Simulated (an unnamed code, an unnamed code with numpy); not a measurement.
# KF: photoexcited carriers and the lattice, part 3 of 3

Wanted: the softening of KF under strong photoexcitation. The cell was relaxed beforehand at this level; its volume lies 15.3 % under that of the starting entry.

unnamed code; DFT LDA, scalar-relativistic, plane waves, PAW.

So far. Step 3 (Ground state, excited electrons 0 e/cell): At this level the gap is 7.22 eV on the k-mesh of the self-consistent run, which can miss the band edges. Step 4 (Phonons, excited electrons 0 e/cell): The highest branch reaches 337 cm⁻¹ on this path, at Γ. No branch goes imaginary on this path. The relaxed cell has a = 3.083 Å (conventional setting).

## (8) Phonons, excited electrons 0.12 e/cell

Input file input.yaml:

```yaml
crystal:
  lattice:
    - [3.0832387666, 0.0, 0.0]
    - [0.0, 3.0832387666, 0.0]
    - [0.0, 0.0, 3.0832387666]
  atoms:
    - { symbol: K, position: [0.0, 0.0, 0.0] }
    - { symbol: F, position: [0.5, 0.5, 0.5] }
kpoints:
  mp_grid: { grid: [12, 12, 12] }
hamiltonian:
  xc: lda
scf:
  occupations: { method: fermi_dirac, width: 0.05, conduction_electrons: 0.12 }
  n_extra_bands: 8
output:
  eigenvalues: true
phonons:
  method: fd
  supercell: [2, 2, 2]
  temperatures: { t_max: 1000, t_step: 50 }
  qpath:
    path:
      - [[0.0, 0.0, 0.0], [0.0, 0.5, 0.0], [0.5, 0.5, 0.0], [0.0, 0.0, 0.0], [0.5, 0.5, 0.5], [0.0, 0.5, 0.0]]
      - [[0.5, 0.5, 0.5], [0.5, 0.5, 0.0]]
    npoints: 10
```

Started as:

```bash
$ dft run input.yaml --threads 4 --pin off --max-ram 8192MiB --backend cpu --events-out ev --progress --plain --runs-dir out
```

Numbers of over 12 decimals in the logs are rounded to 6 here.

Output:

```text
[...]
Crystal: 2 atoms, lattice volume = 29.310 Å³
Basis set: ecut = 420 eV, 587 PW (Γ)
Bands: 17, of which v1, the nominal top of the filled ones, is band 8 counted from 1 (7 counted from 0)
Symmetry: 48 space group operations
k-points: 84 of 1728
[...]
SCF iter   1: F=—  HF=-2295.646968 eV  |F-HF|=—  |Δ(HF+E_count)|=         —  Δρ=2.46e-1  dr2=1.56e1  ethr=3.10e-3  ⟨swp⟩=6.7  Hψ=9070  notcnv=0  defer=22
[...]
k-point 19: bands = [... 4 lower, -22.1138, -22.1138, -22.1138, -22.1138, -15.3851, -15.3851, -15.3851, -15.3851, ... 124 higher]
[...]
ASR residual: 1.666e-4 → 0.000e0 eV/Å²; symmetrization residual: 1.035e-4 eV/Å²
  largest component of a force at the reference: 1.2e-22 eV/Å
  ASR residual per site (eV/Å²): 1.67e-4 1.40e-4
  Γ frequencies (cm⁻¹): 0.00 0.00 0.00 183.54 183.54 183.54
[...]
[key lines of the parts left out:]
SCF converged after 2 iterations
Free energy (F): -18333.508817 eV
Fermi energy:    7.695407 (holes 3.252042, electrons 12.138773) eV
```

Elapsed: 39 s, on 4 threads of Intel Xeon Platinum 8488C (Sapphire Rapids), shared host; peak memory 1.9 GiB.

## (9) Self-consistent run, excited carriers

input.yaml, the sections that differ from step 8:

```yaml
scf:
  occupations: { method: fermi_dirac, width: 0.05, conduction_electrons: 0.3 }
  n_extra_bands: 8
output:
  forces: true
  stress: true
  eigenvalues: true
  populations: true
# crystal, kpoints, hamiltonian: as in step 8
# phonons: removed
```

Output:

```text
[...]
Crystal: 2 atoms, lattice volume = 29.310 Å³
Basis set: ecut = 420 eV, 587 PW (Γ)
Bands: 17, of which v1, the nominal top of the filled ones, is band 8 counted from 1 (7 counted from 0)
Symmetry: 48 space group operations
[...]
k-points: 84 of 1728
[...]
k-point 2: bands = [... 4 lower, -5.1112, 2.2201, 2.5530, 2.5530, 11.5103, 12.3059, 12.8552, 18.1351, ... 5 higher]
  k-point 83: bands = [... 4 lower, -6.0402, 1.3230, 1.3230, 1.3230, 14.6163, 14.6163, 14.6163, 20.4295, ... 5 higher]
--- Löwdin populations: 2 sites ---
  site symbol       q [e]
     0      K      8.2619
     1      F      7.5535
  spilling = 0.011539 (of n_electrons = 16.000000)
[key lines of the parts left out:]
SCF converged after 8 iterations
Free energy (F): -2289.984558 eV
Fermi energy:    7.537176 (holes 2.547688, electrons 12.526663) eV
P = ⅓ Tr σ = 10.2194 GPa (102.194 kbar)
```

Run time: 0.64 s. Hardware: 4 threads; peak memory 0.34 GiB; 2 s of CPU time.

## (10) Phonons, excited electrons 0.3 e/cell

input.yaml, the sections that differ from step 9:

```yaml
output:
  eigenvalues: true
phonons:
  method: fd
  supercell: [2, 2, 2]
  temperatures: { t_max: 1000, t_step: 50 }
  qpath:
    path:
      - [[0.0, 0.0, 0.0], [0.0, 0.5, 0.0], [0.5, 0.5, 0.0], [0.0, 0.0, 0.0], [0.5, 0.5, 0.5], [0.0, 0.5, 0.0]]
      - [[0.5, 0.5, 0.5], [0.5, 0.5, 0.0]]
    npoints: 10
# crystal, kpoints, hamiltonian, scf: as in step 9
```

Output:

```text
[...]
Crystal: 2 atoms, lattice volume = 29.310 Å³
Basis set: ecut = 420 eV, 587 PW (Γ)
Bands: 17, of which v1, the nominal top of the filled ones, is band 8 counted from 1 (7 counted from 0)
Symmetry: 48 space group operations
k-points: 84 of 1728
[...]
SCF iter   1: F=—  HF=-2294.929327 eV  |F-HF|=—  |Δ(HF+E_count)|=         —  Δρ=2.67e-1  dr2=1.91e1  ethr=3.10e-3  ⟨swp⟩=6.7  Hψ=9070  notcnv=0  defer=22
[...]
Γ frequencies (cm⁻¹): 0.00 0.00 0.00 196.47 196.47 196.47
[...]
zero-point energy: 0.043633 eV/cell   skipped modes (ω ≤ 0): 191, of them read as no rigid motion or as one in doubt: 188 (6.150e-1 modes/cell left out, lowest -175.33 cm⁻¹)   left out of the sums: 1.03e-1 of the cell's modes: C_V's classical limit lies that fraction below 3 k_B per atom; for a crystal, a wire or a layer, F and S can be off by more, and a phonons.interpolated_qmesh denser along its periods is the remedy for the sampling
[key lines of the parts left out:]
SCF converged after 2 iterations
Free energy (F): -18319.876470 eV
Fermi energy:    7.537116 (holes 2.547567, electrons 12.526665) eV
```

Run time: 45 s. Hardware: 4 threads; peak memory 1.9 GiB; 2.9 min of CPU time.

## (11) The series

This step: DFT LDA, scalar-relativistic, plane waves, PAW (unnamed code with numpy post-processing).

At the cell of the ground state; adiabatic phonons, no LO-TO term. Series, by row:

| x electrons a cell held in the conduction bands (e/cell) | carriers (cm^-3) | pressure change (GPa) | gap between the band sets (eV) | Fermi level - valence top (eV) | largest force component (eV/Å) | highest Γ mode (cm⁻¹) | lowest optical Γ mode (cm⁻¹) | lowest mode off Γ (cm⁻¹) |
| --- | --- | --- | --- | --- | --- | --- | --- | --- |
| 0 | 0 | 0 | 7.223 | - | 0 | 180.9 | 180.9 | 68 |
| 0.04 | 1.36e21 | 1.995 | 7.33 | - | 0 | 179.7 | 179.7 | 66.6 |
| 0.12 | 4.09e21 | 5.062 | 7.562 | - | 0 | 183.5 | 183.5 | 75.2 |
| 0.3 | 1.02e22 | 10.22 | 8.138 | - | 0 | 196.5 | 196.5 | -175.3 |

Frequency against x electrons a cell held in the conduction bands:

| x electrons a cell held in the conduction bands (e/cell) | highest Γ mode (cm⁻¹) | lowest optical Γ mode (cm⁻¹) | lowest mode off Γ (cm⁻¹) |
| --- | --- | --- | --- |
| 0.000 | 181 | 181 | 68 |
| 0.040 | 180 | 180 | 66.6 |
| 0.120 | 184 | 184 | 75.2 |
| 0.300 | 196 | 196 | -175 |

## (12) What came out

```json
{
  "x electrons a cell held in the conduction bands (e/cell), first and last": "0 and 0.3",
  "carriers (cm^-3), first and last": "0 and 1.02e22",
  "pressure change (GPa), first and last": "0 and 10.22",
  "gap between the band sets (eV), first and last": "7.223 and 8.138",
  "highest Γ mode (cm⁻¹), first and last": "180.9 and 196.5",
  "lowest optical Γ mode (cm⁻¹), first and last": "180.9 and 196.5",
  "lowest mode off Γ (cm⁻¹), first and last": "68 and -175.3"
}
```

In words: With 0.3 excited electrons a cell the highest zone-centre frequency rises by 8.6 %. The highest zone-centre frequency goes from 181 to 196 cm⁻¹ at the last point. The lowest frequency off the zone centre on the q-mesh goes from 68 to -175 cm⁻¹ at the last point, and the lattice turns unstable. At the last point the carriers raise the mean pressure on the clamped cell by 10.2 GPa. Frequencies are ranked by size, not followed by pattern, so where modes cross a single mode can soften far more than these figures show. The ions stay at their ground-state places. The gap column is the Kohn–Sham value and leaves out the change in screened exchange among the carriers. Electrons and holes keep separate Fermi levels, as after a light pulse and before recombination.

[Launcher and loader lines and one remark on files are left out of these logs.]

[Logs are printed without paths, hosts, clocks, repeated set-up lines and the standing remarks that a program may print on its own settings, such as how far it seeks lower states.]

[Hosts, paths, dates, database ids (printed as entryN), source tags and the programs' standing remarks are cut or masked in the printed files.]
